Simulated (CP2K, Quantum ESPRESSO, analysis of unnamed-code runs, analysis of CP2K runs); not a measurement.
# AgCl (Fm-3m):H_Cl, a ladder of methods on one cell (CP2K), part 2 of 2

We place the charge-transition levels of H_Cl in AgCl (Fm-3m) with atom-centred orbitals, then repeat the energies at other levels of method to see what holds. Model: a cell of 64 host atoms with 1 Cl taken out and 1 H put in.

CP2K 2026.2; CP2K Gaussian and plane waves DFT, PBEsol, SR-DZVP basis, GTH potentials; charged supercells in a uniform background, point-charge correction with alignment at far sites; energies and band edges count from a defect-free reference that was run again at each level.

So far. Step 2 (Band edges): The gap at this level is 0.65 eV.

## Step 3: Relaxing each charge state (continued)

Level of this step: CP2K Gaussian and plane waves DFT, PBEsol, SR-DZVP basis, GTH potentials; relaxation of all atoms of a defect supercell at fixed charge in a uniform background (CP2K).

Energies on the run's own zero. States near gap, by row:

```
spin  k  band  energy (eV)  filled by count
  up  0   282        3.523                1
  up  0   283        3.529                1
  up  0   284        3.534                1
  up  0   285        3.534                1
  up  0   286        4.428                1
  up  0   287        5.823                0
  up  0   288        5.824                0
  up  0   289        5.829                0
  up  0   290        6.013                0
down  0   281        3.526                1
down  0   282        3.527                1
down  0   283        3.531                1
down  0   284        3.536                1
down  0   285        3.537                1
down  0   286        4.471                0
down  0   287        5.847                0
down  0   288        5.848                0
down  0   289        5.858                0
```

The states that were run, at the zone centre alone, on 1 thread of Arm Neoverse V2, shared host:

```csv
charge,moment (μB),outcome,structures computed,largest displacement of a host atom from its site (Å),lowest empty less highest filled level (eV)
+1,1,not converged,-,-,-
0,0,converged,31,0.86,0.99
−1,1,converged,13,0.73,0.04
```

Against the host's sites the lattice moves most at charge 0 (0.86 Å); the smallest move among the states is 0.73 Å.

## Step 4: Corrections and levels

A charged cell interacts with its images and the background. The point-charge term, screened by the static dielectric constant, takes that out, and the potential far from the defect is aligned with the host's. Chemical potentials: Ag (fcc), Cl (Cl2 molecule) and H (H2 molecule), run alike.

By state, in eV; the first energy still holds the atoms taken out or put in:

```
charge  moment (μB)  energy over the host, electrons at the valence top  point-charge term  potential shift at far sites  its spread  correction
    −1            1                                             392.315              0.146                        -0.021       0.046       0.167
     0            0                                             391.369              0.000                             -           -       0.000
```

Potentials at atomic sites for charge −1, some of the atoms; distances and the model charge refer to the site on which the defect was built:

```
atom  distance from that site (Å)  potential less the host's (eV)  point-charge model (eV)
Ag19                        2.011                          -1.022                    0.283
Cl53                        3.788                          -0.064                    0.033
Cl46                        3.839                          -0.034                    0.030
Ag50                        4.761                          -0.087                   -0.019
Ag10                        4.846                          -0.085                   -0.022
Ag51                        6.112                          -0.059                   -0.035
 Ag3                        6.146                          -0.060                   -0.035
Cl37                        6.744                          -0.128                   -0.054
Cl64                        6.775                          -0.111                   -0.055
 Cl7                        7.822                           0.039                   -0.060
Ag35                        8.295                          -0.086                   -0.071
```

Over the charge states the far sites scatter by a standard deviation of up to 0.05 eV about the model once its mean shift is taken off, which is the uncertainty of the alignment.

Limit set by the element alone; other compounds of these elements are not counted. Chemical potentials from the elements' reference states: Ag 0.00 eV, Cl -0.94 eV, H 0.00 eV. Formation energies (Ag-rich), with the Fermi level at the valence top and at the conduction bottom (gap 0.65 eV):

| charge | at valence top (eV) | at conduction bottom (eV) | correction included (eV) |
| --- | --- | --- | --- |
| 0 | -0.05 | -0.05 | 0.00 |
| −1 | 1.07 | 0.42 | 0.17 |

(Fermi level (eV), lowest formation energy (eV)): (0.00, -0.05), (0.06, -0.05), (0.12, -0.05), (0.18, -0.05), (0.24, -0.05), (0.29, -0.05), (0.35, -0.05), (0.41, -0.05), (0.47, -0.05), (0.53, -0.05), (0.59, -0.05), (0.65, -0.05)

Limit set by the element alone; other compounds of these elements are not counted. Chemical potentials from the elements' reference states: Cl 0.00 eV, Ag -0.94 eV, H 0.00 eV. Formation energy by charge state (Cl-rich; gap 0.65 eV):

| charge | at valence top (eV) | at conduction bottom (eV) | correction included (eV) |
| --- | --- | --- | --- |
| 0 | 0.90 | 0.90 | 0.00 |
| −1 | 2.01 | 1.36 | 0.17 |

Fermi level (eV), lowest formation energy (eV) and a bar from the least value:
```
     0.00       0.90 
     0.06       0.90 
     0.12       0.90 
     0.18       0.90 
     0.24       0.90 
     0.29       0.90 
     0.35       0.90 
     0.41       0.90 
     0.47       0.90 
     0.53       0.90 
     0.59       0.90 
     0.65       0.90
```

So at this level: (0/−1) at 1.11 eV (0.95 without the correction), in a gap of 0.65 eV. (0/−1) lies outside the gap, so the charge beyond is not the lowest at any Fermi level in the gap, within the error of the correction. At charge −1, 16 % of the majority spin lies within 4 Å of the centre, against 19 % for an even spread, which points to a carrier spread as in a band; the levels next to it are then no levels of a bound state. At the zone centre alone a defect band is sampled at one point, which in cells of this size can move these levels by tenths of an eV or more.

## Step 5: CP2K, HSE06, UZH-DZVP, ADMM, Γ

PBEsol makes the gap too small and spreads bound carriers. HSE06 mixes in exact exchange, which the auxiliary density matrix method (ADMM) makes affordable here, with the basis and potentials made for hybrids (UZH-DZVP); a short PBE run supplies the starting orbitals and screens the integrals. The structures are kept, so only the electrons respond.

defect.inp

```
&GLOBAL
  PROJECT defect
  RUN_TYPE ENERGY
  PRINT_LEVEL LOW
&END GLOBAL
&FORCE_EVAL
  METHOD QS
  &DFT
    BASIS_SET_FILE_NAME BASIS_MOLOPT_UZH
    BASIS_SET_FILE_NAME BASIS_ADMM_UZH
    POTENTIAL_FILE_NAME POTENTIAL_UZH
    UKS T
    MULTIPLICITY 2
    CHARGE -1
    &AUXILIARY_DENSITY_MATRIX_METHOD
      ADMM_TYPE ADMM2
      EXCH_CORRECTION_FUNC PBEX
    &END AUXILIARY_DENSITY_MATRIX_METHOD
    WFN_RESTART_FILE_NAME start-RESTART.wfn
    &MGRID
      CUTOFF 500
      REL_CUTOFF 45
      NGRIDS 5
    &END MGRID
    &QS
      METHOD GPW
      MIN_PAIR_LIST_RADIUS -1
      EPS_DEFAULT 1.0E-10
    &END QS
    &SCF
      SCF_GUESS RESTART
      EPS_SCF 1.0E-6
      MAX_SCF 16
      &OT ON
        MINIMIZER DIIS
        PRECONDITIONER FULL_SINGLE_INVERSE
        ENERGY_GAP 0.001
      &END OT
      &OUTER_SCF ON
        EPS_SCF 1.0E-6
        MAX_SCF 12
      &END OUTER_SCF
    &END SCF
    &XC
      &XC_FUNCTIONAL
        &HYB_GGA_XC_HSE06
        &END HYB_GGA_XC_HSE06
      &END XC_FUNCTIONAL
      &HF
        FRACTION 0.25
        &SCREENING
          EPS_SCHWARZ 1.0E-6
          SCREEN_ON_INITIAL_P T
        &END SCREENING
        &MEMORY
          MAX_MEMORY 1265
        &END MEMORY
        &INTERACTION_POTENTIAL
          POTENTIAL_TYPE SHORTRANGE
          OMEGA 0.11
        &END INTERACTION_POTENTIAL
      &END HF
    &END XC
    &PRINT
      &MULLIKEN ON
        &EACH
          QS_SCF 0
          GEO_OPT 0
          CELL_OPT 0
          MD 0
        &END EACH
        ADD_LAST NUMERIC
      &END MULLIKEN
      &MO_CUBES ON
        NHOMO 8
        NLUMO 5
        WRITE_CUBE F
        &EACH
          QS_SCF 0
          GEO_OPT 0
          CELL_OPT 0
          MD 0
        &END EACH
        ADD_LAST NUMERIC
      &END MO_CUBES
      &E_DENSITY_CUBE ON
        STRIDE 2 2 2
        &EACH
          QS_SCF 0
          GEO_OPT 0
          CELL_OPT 0
          MD 0
        &END EACH
        ADD_LAST NUMERIC
      &END E_DENSITY_CUBE
      &V_HARTREE_CUBE ON
        STRIDE 2 2 2
        &EACH
          QS_SCF 0
          GEO_OPT 0
          CELL_OPT 0
          MD 0
        &END EACH
        ADD_LAST NUMERIC
      &END V_HARTREE_CUBE
    &END PRINT
  &END DFT
  &SUBSYS
    &CELL
      A 11.0906520000 0.0000000000 0.0000000000
      B 0.0000000000 11.0906520000 0.0000000000
      C 0.0000000000 0.0000000000 11.0906520000
      PERIODIC XYZ
    &END CELL
    &COORD
      Ag  0.0170370000 -0.0051190000 -0.0011220000
      Ag  0.0159730000 2.7679560000 2.7538510000
[... 9 atom lines left out ...]
      Ag  2.7694900000 3.4985760000 5.5355880000
[... 6 atom lines left out ...]
      Ag  2.7410600000 5.5733130000 3.5002480000
[... 7 atom lines left out ...]
      Ag  2.7354930000 5.5542460000 7.5928810000
      Ag  2.7430620000 7.6501630000 5.5563910000
[... 2 atom lines left out ...]
      H   2.8433720000 5.5920190000 5.5332810000
[... 25 atom lines left out ...]
      Ag  4.8462510000 5.5537780000 5.5411270000
[... 6 atom lines left out ...]
      Cl  8.3183490000 8.3133900000 8.3042110000
    &END COORD
    &KIND Ag
      BASIS_SET DZVP-MOLOPT-PBE0-GTH-q11
      POTENTIAL GTH-PBE0-q11
      BASIS_SET AUX_FIT admm-dz-q11
    &END KIND
    &KIND Cl
      BASIS_SET DZVP-MOLOPT-PBE0-GTH-q7
      POTENTIAL GTH-PBE0-q7
      BASIS_SET AUX_FIT admm-dz-q7
    &END KIND
    &KIND H
      BASIS_SET DZVP-MOLOPT-PBE0-GTH-q1
      POTENTIAL GTH-PBE0-q1
      BASIS_SET AUX_FIT admm-dz-q1
    &END KIND
    &PRINT
      &ATOMIC_COORDINATES ON
      &END ATOMIC_COORDINATES
      &CELL ON
      &END CELL
    &END PRINT
  &END SUBSYS
  &PRINT
    &FORCES ON
    &END FORCES
  &END PRINT
&END FORCE_EVAL
```

start.inp

```
&GLOBAL
  PROJECT start
  RUN_TYPE ENERGY
  PRINT_LEVEL LOW
&END GLOBAL
&FORCE_EVAL
  METHOD QS
  &DFT
    BASIS_SET_FILE_NAME BASIS_MOLOPT_UZH
    BASIS_SET_FILE_NAME BASIS_ADMM_UZH
    POTENTIAL_FILE_NAME POTENTIAL_UZH
    UKS T
    MULTIPLICITY 2
    CHARGE -1
    &MGRID
      CUTOFF 500
      REL_CUTOFF 45
      NGRIDS 5
    &END MGRID
    &QS
      METHOD GPW
      EPS_DEFAULT 1.0E-10
    &END QS
    &SCF
      SCF_GUESS ATOMIC
      EPS_SCF 1.0E-4
      MAX_SCF 16
      &OT ON
        MINIMIZER DIIS
        PRECONDITIONER FULL_ALL
        ENERGY_GAP 0.001
      &END OT
      &OUTER_SCF ON
        EPS_SCF 1.0E-4
        MAX_SCF 12
      &END OUTER_SCF
    &END SCF
    &XC
      &XC_FUNCTIONAL PBE
      &END XC_FUNCTIONAL
    &END XC
    &PRINT
      &MULLIKEN ON
        &EACH
          QS_SCF 0
          GEO_OPT 0
          CELL_OPT 0
          MD 0
        &END EACH
        ADD_LAST NUMERIC
      &END MULLIKEN
      &MO_CUBES ON
        NHOMO 8
        NLUMO 5
        WRITE_CUBE F
        &EACH
          QS_SCF 0
          GEO_OPT 0
          CELL_OPT 0
          MD 0
        &END EACH
        ADD_LAST NUMERIC
      &END MO_CUBES
    &END PRINT
  &END DFT
  &SUBSYS
    &CELL
      A 11.0906520000 0.0000000000 0.0000000000
      B 0.0000000000 11.0906520000 0.0000000000
      C 0.0000000000 0.0000000000 11.0906520000
      PERIODIC XYZ
    &END CELL
    &COORD
      Ag  0.0170370000 -0.0051190000 -0.0011220000
      Ag  0.0159730000 2.7679560000 2.7538510000
[... 9 atom lines left out ...]
      Ag  2.7694900000 3.4985760000 5.5355880000
[... 6 atom lines left out ...]
      Ag  2.7410600000 5.5733130000 3.5002480000
[... 7 atom lines left out ...]
      Ag  2.7354930000 5.5542460000 7.5928810000
      Ag  2.7430620000 7.6501630000 5.5563910000
[... 2 atom lines left out ...]
      H   2.8433720000 5.5920190000 5.5332810000
[... 25 atom lines left out ...]
      Ag  4.8462510000 5.5537780000 5.5411270000
[... 6 atom lines left out ...]
      Cl  8.3183490000 8.3133900000 8.3042110000
    &END COORD
    &KIND Ag
      BASIS_SET DZVP-MOLOPT-PBE0-GTH-q11
      POTENTIAL GTH-PBE0-q11
    &END KIND
    &KIND Cl
      BASIS_SET DZVP-MOLOPT-PBE0-GTH-q7
      POTENTIAL GTH-PBE0-q7
    &END KIND
    &KIND H
      BASIS_SET DZVP-MOLOPT-PBE0-GTH-q1
      POTENTIAL GTH-PBE0-q1
    &END KIND
    &PRINT
      &ATOMIC_COORDINATES ON
      &END ATOMIC_COORDINATES
      &CELL ON
      &END CELL
    &END PRINT
  &END SUBSYS
  &PRINT
    &FORCES ON
    &END FORCES
  &END PRINT
&END FORCE_EVAL
```

Started as:

```console
$ OMP_NUM_THREADS=1 cp2k.psmp -i start.inp -o start.out
$ OMP_NUM_THREADS=1 cp2k.psmp -i defect.inp -o defect.out
```

Numbers of over 12 decimals in the logs are rounded to 6 here.

What it wrote:

```text
CP2K| version string:                                       CP2K version 2026.2
 CP2K| Input file name                                                defect.inp

[...]
GLOBAL| Basis set file name                                    BASIS_MOLOPT_UZH
 GLOBAL| Potential file name                                       POTENTIAL_UZH
[...]
GLOBAL| Project name                                                     defect
 GLOBAL| Run type                                                         ENERGY
[...]
GLOBAL| Total number of message passing processes                             1
 GLOBAL| Number of threads for this process                                    1
[...]
CELL| Volume [angstrom^3]:                                          1364.178608
 CELL| Vector a [angstrom]:      11.091     0.000     0.000   |a| =    11.090652
 CELL| Vector b [angstrom]:       0.000    11.091     0.000   |b| =    11.090652
 CELL| Vector c [angstrom]:       0.000     0.000    11.091   |c| =    11.090652
 CELL| Angle (b,c), alpha [degree]:                                    90.000000
 CELL| Angle (a,c), beta  [degree]:                                    90.000000
 CELL| Angle (a,b), gamma [degree]:                                    90.000000
 CELL| Numerically orthorhombic:                                             YES
 CELL| Periodicity                                                           XYZ

[...]
TOTAL NUMBERS AND MAXIMUM NUMBERS

  Total number of            - Atomic kinds:                                   3
                             - Atoms:                                         64
                             - Shell sets:                                    64
[...]
#  Atom  Element  Kind  Atomic population (alpha,beta) Net charge  Spin moment
       1     Ag       1         5.304675     5.263612     0.431713     0.041063
       2     Ag       1         5.305903     5.258834     0.435264     0.047069
       3     Ag       1         5.286125     5.248340     0.465535     0.037784
[...]
63     Cl       2         3.729303     3.735603    -0.464906    -0.006300
      64     Cl       2         3.737560     3.745098    -0.482658    -0.007539
 # Total charge and spin      286.000000   285.000000    -1.000000     1.000000

 !-----------------------------------------------------------------------------!

  Eigenvalues of the occupied subspace spin            1
 ---------------------------------------------
      -0.50884391     -0.50111984     -0.50103729     -0.50095877
      -0.49910525     -0.49786604     -0.49774962     -0.49593014
      -0.49568578     -0.49564364     -0.49529736     -0.49521699
[...]
0.09319076      0.17310591
 Fermi Energy [eV] :    4.710451

  Eigenvalues of the occupied subspace spin            2
 ---------------------------------------------
[...]
0.09329888
 Fermi Energy [eV] :    2.538792

  Using OT eigensolver for additional unoccupied orbitals spin            1
  Lowest Eigenvalues of the unoccupied subspace spin            1
 -----------------------------------------------------
 OT| Eigensolver reached convergence in 97 iterations
       0.23269084      0.23313478      0.23368215      0.23717140
       0.23782479

  Using OT eigensolver for additional unoccupied orbitals spin            2
  Lowest Eigenvalues of the unoccupied subspace spin            2
 -----------------------------------------------------
 OT| Eigensolver reached convergence in 149 iterations
       0.18122720      0.23349329      0.23390266      0.23444354
       0.23894774

 HOMO - LUMO gap [eV] :    1.621388
 HOMO - LUMO gap [eV] :    2.392651

 ENERGY| Total FORCE_EVAL ( QS ) energy [hartree]          -1667.806650
[key lines of the parts left out:]
Total energy:                                             -1667.806650
```

By state, in eV; the first energy still holds the atoms taken out or put in:

| charge | moment (μB) | energy over the host, electrons at the valence top | point-charge term | potential shift at far sites | its spread | correction |
| --- | --- | --- | --- | --- | --- | --- |
| −1 | 1 | 395.669 | 0.146 | -0.004 | 0.050 | 0.150 |
| 0 | 0 | 393.555 | 0.000 | - | - | 0.000 |

Against the first level the gap goes from 0.65 to 2.21 eV, and the level that moves most, (0/−1), from 1.11 to 2.26 eV; counted from the conduction bottom it moves by 0.41 eV, so it follows the conduction band more closely, by this count alone (no common zero is set between the two levels of method). At charge −1, 11 % of the majority spin lies within 4 Å of the centre, against 19 % for an even spread, which points to a carrier spread as in a band; the levels next to it are then no levels of a bound state.

## Step 6: Side by side

Gap and levels in eV, each above its own valence top:

```csv
level of method,gap,(0/−1),runs
"CP2K, PBEsol, SR-DZVP, Γ",0.65,1.11,relaxations
"CP2K, HSE06, UZH-DZVP, ADMM, Γ",2.21,2.26,single points
```

Values below zero or above the gap of their row lie outside the gap.

Formation energies in eV with the Fermi level at the valence top and the elements as references, each run at its own level:

```csv
level of method,0,−1
"CP2K, PBEsol, SR-DZVP, Γ",0.90,2.01
"CP2K, HSE06, UZH-DZVP, ADMM, Γ",2.04,4.30
```

## Step 7: Outcome

| Quantity | Value |
| --- | --- |
| gap of the host (CP2K, PBEsol) | 0.65 eV |
| gap with HSE06 | 2.21 eV |
| level (0/minus 1), CP2K, HSE06, UZH-DZVP, ADMM, Γ | 2.26 eV above the valence top, near a band edge before or after the correction |

**Reading.** At the level trusted most (CP2K, HSE06, UZH-DZVP, ADMM, Γ) no transition falls inside the gap of 2.21 eV: charge 0 is lowest across it. Charge +1 was not obtained at that level, so the range of the outermost state is not bounded on that side. HSE06, with its own basis and potentials, opens the gap by 1.56 eV, and the levels move by 1.15 eV against the valence top; a relaxation under the hybrid, not done here, would move them further. (0/−1) reaches a band edge before or after the correction; the carrier may then sit in a band, where the point-charge correction doesn't apply and the value depends on how these k-points fill the band, which is not corrected here. CP2K warns that the screened exchange reaches further than half the cell and that total energies may suffer; neither this nor the small auxiliary basis was tested against a larger cell or plane waves, so the hybrid's gap and levels are rough. Not obtained: charge +1 with moment 1 μB (not converged). Only the charges −1 and 0 were placed; others may be stable too. Keep in mind: sampling at the zone centre alone can move energies of charged and open-shell states by tenths of an eV or more in cells of this size; where a gas molecule sets a chemical potential or the host's formation energy, its binding is uncorrected; spin–orbit coupling, which can matter with heavy atoms, is left out.

[Logs are printed without paths, hosts, clocks, repeated set-up lines and the standing remarks that a program may print on its own settings, such as how far it seeks lower states.]

[Hosts, paths, dates, database ids (printed as entryN), source tags and the programs' standing remarks are cut or masked in the printed files.]

[For some hosts the program warned that the k-mesh of the response run may be too coarse for force constants and the static dielectric constant; such warnings are not shown here.]

[Charge tables in the logs are Mulliken or Hirshfeld populations, whose sizes and signs can differ; where basis functions stand at a vacancy, SIESTA counts their charge against the missing atom's valence.]

[In relaxation paths of CP2K, step 0 can be the structure after the first move, since the trajectory file begins there, and the last row can be the final structure solved once more.]

[This study's Quantum ESPRESSO runs used version 7.5.]
